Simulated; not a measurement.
# Magnetic state of CeCl3 from several starts

A self-consistent run ends on one state, which hangs on the start. Several orders of CeCl3 are therefore started and their energies compared.

Method: PBE with U = 6 eV on Ce f; plane-wave spin-polarised DFT, collinear, default PAW files, self-consistent single point.

**1. The structure**

It takes space group P6_3/m (No. 176, hexagonal). The conventional cell has a = 7.505 Å, b = 7.505 Å, c = 4.298 Å, α = 90.00°, β = 90.00°, γ = 120.00°. Nearest to Ce lie 9 Cl at 2.92 to 2.96 Å. Nearest to Cl lie 3 Ce at 2.92 to 2.96 Å. Farther neighbours and most contacts between anions are not listed.

**2. Start 1: ferro ++**

A self-consistent run from these starting moments shows which magnetic state they lead to.

All moments start parallel, the simplest order.

File input.yaml:

```yaml
crystal:
  lattice:
    - [7.5045306358, 0.0, 0.0]
    - [-3.7522653179, 6.4991141741, 0.0]
    - [0.0, 0.0, 4.29801741]
  atoms:
    - { symbol: Ce, position: [0.66666667, 0.33333333, 0.75], spin: 1.0 }
    - { symbol: Ce, position: [0.33333333, 0.66666667, 0.25], spin: 1.0 }
    - { symbol: Cl, position: [0.91462045, 0.61128523, 0.25] }
    - { symbol: Cl, position: [0.08537955, 0.38871477, 0.75] }
    - { symbol: Cl, position: [0.61128523, 0.69666478, 0.75] }
    - { symbol: Cl, position: [0.38871477, 0.30333522, 0.25] }
    - { symbol: Cl, position: [0.30333522, 0.91462045, 0.75] }
    - { symbol: Cl, position: [0.69666478, 0.08537955, 0.25] }
magnetization:
  spin_polarized: true
kpoints:
  mp_grid: { grid: [4, 4, 6] }
hamiltonian:
  xc: pbe
  hubbard: { sites: [{ species: Ce, l: f, u_eff: 6.0 }] }
scf:
  occupations: { method: fermi_dirac, width: 0.1 }
checkpoint:
  write: ground.run
  compress: false
  write_wavefunctions: false
  write_every: 100000
```

Launch:

```bash
$ dft run input.yaml --threads 4 --pin off --max-ram 8192MiB --backend cpu --events-out ev --progress --plain --runs-dir out
```

The runs that follow: order 2, typed as antiferro q=(0,1/2,0) +−−+; run 3 (antiferro q=(0,1/2,0) +−+−); start 4: antiferro +−; start 5: antiferro q=(0,0,1/2) +−+−; order 6, typed as ferro ++; run 7 (antiferro q=(0,1/2,0) +−+−); order 8, typed as antiferro q=(0,1/2,0) +−−+; run 9 (antiferro +−); the states side by side; do the couplings give these energies?. Settings of the main run: cutoff 420 eV, 4×4×6 k-mesh, Fermi-Dirac occupations, smearing width 0.1 eV, start orbitals atoms.

In doubt: a part-filled 4f shell, where there is one, can sit in one of many states (in some of the runs), so energies may not be the lowest and differences between runs may mislead; couplings from runs with rigid moments are approximate, which bears on exchange couplings and what follows from them; derivatives with an open 4f shell can jump between states (in some of the runs), which bears on exchange couplings and what follows from them.

Q: Predict the largest site moment in that state.

Of the runs that finished, the antiferromagnetic state from the start «antiferro q=(0,0,1/2) +−+−» lies lowest, with moments up to 0.982 μB, 0.16 meV a magnetic atom below the next, a ferromagnetic state. The two lowest states lie so close that the mesh, the functional or spin–orbit coupling could swap them. The moments on Ce change by no more than 1 % between the orders, so they keep their size.

- lowest state found: antiferromagnetic (started as antiferro q=(0,0,1/2) +−+−)
- largest site moment in that state: 0.982 μB
- net moment a cell in that state: 0 μB
- next state: ferromagnetic, 0.158 meV a magnetic atom higher

The couplings rank the orders otherwise than the self-consistent runs; why was not tested.

Measured cost of this study's runs, whether or not they are used above (PBE+U, spin-polarised, CeCl3, cutoff 420 eV), all on 4 threads of AMD EPYC 7R43 (Zen 3), shared host:

| run | atoms | k-mesh | runs | wall time |
| --- | --- | --- | --- | --- |
| SCF | 8 | 4×4×6 | 4 | 29 to 42 s each |
| SCF | 16 | 4×2×6 | 4 | 100 s to 2.4 min each |
| SCF | 16 | 4×4×3 | 1 | 58 s |
| SCF, exchange couplings and bands, from a saved state | 16 | 4×4×3 | 1 | 6.7 min |

Each time is that of one step. Some steps read the files of earlier runs, which need not all be listed here.

[Logs and program files are shortened in this print: banners, set-up blocks, solver, clock and traceback lines can be left out without a mark of their own.]

[Logs are printed without paths, hosts, clocks, repeated set-up lines and the standing remarks that a program may print on its own settings, such as how far it seeks lower states.]

[Hosts, paths, dates, database ids (printed as entryN), source tags and the programs' standing remarks are cut or masked in the printed files.]

[Where a cell is said to come from a database of computed structures, the database is the Materials Project.]
